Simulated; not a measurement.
# SiC (Moissanite 3C, F-43m): ε0 along the axis against strain, fitted and tested on a withheld row

System: SiC (Moissanite 3C, F-43m), 1 C and 1 Si in the cell. From the study “SiC (Moissanite 3C, F-43m) under uniaxial strain along [001]”.

Method: DFT LDA, scalar-relativistic, plane waves, PAW; PAW set soft_1. Settings shared by all rows: cutoff 420 eV. The PAW files were made for PBE; the program adapts parts of them to the functional of the run, but their partial waves stay those of PBE, an approximation that was not tested in this session. Only the zone centre was solved, so an instability at another wavevector cannot show here.

Stress is positive in compression; energies are extrapolated to zero smearing, and E0 is that at rest; the edges not held and the atoms are relaxed in each cell.

Computed values, one withheld:

```tsv
strain (%)	ε0 along the axis
-4	10.096
-3	10.122
-2	10.165
-1	?
0	10.300
1	10.393
2	10.505
3	10.633
4	10.779
```

Choose a law, fit it, and give the withheld ε0 along the axis (strain = -1 %).

**Law.** No simple law fixes how ε0 follows the strain; it is smooth while the state stays the same, so a cubic is fitted. In symbols, ε0 = c0 + c1 x + c2 x² + c3 x³, x in %.

**Fit.** Least squares on 8 rows gives c0 = 10.3002, c1 = 0.084805, c2 = 0.0085903 and c3 = 3.6392e-5.

```tsv
strain (%)	computed	fit	computed − fit
-4	10.096	10.0961	-0.0001
-3	10.122	10.1221	-0.0001
-2	10.165	10.1647	0.0003
0	10.300	10.3002	-0.0002
1	10.393	10.3936	-0.0006
2	10.505	10.5045	0.0005
3	10.633	10.6329	0.0001
4	10.779	10.7792	-0.0002
```

At zero strain ε0 changes by 0.823 % for each percent of strain.

**Prediction.** At strain = -1 % the law predicts 10.2239. The computed value is 10.224, within one unit of its last digit of the prediction. The row lies between fitted rows, so this is an interpolation. The miss is of the size of the rounding of the printed values.

Measured cost of this study's runs, whether or not they are used above (LDA, SiC, 2 atoms, cutoff 420 eV), all on 4 threads of Arm Neoverse V2, shared host:

| run | k-mesh | runs | wall time |
| --- | --- | --- | --- |
| cell relaxation | 10×10×10 | 1 | 1.7 s |
| cell relaxation | 12×12×12 | 9 | 1.7 to 5 s each |
| DFPT phonons | 12×12×12 | 9 | 9.1 to 29 s each |

[Logs are printed without paths, hosts, clocks, repeated set-up lines and the standing remarks that a program may print on its own settings, such as how far it seeks lower states.]

[Hosts, paths, dates, database ids (printed as entryN), source tags and the programs' standing remarks are cut or masked in the printed files.]
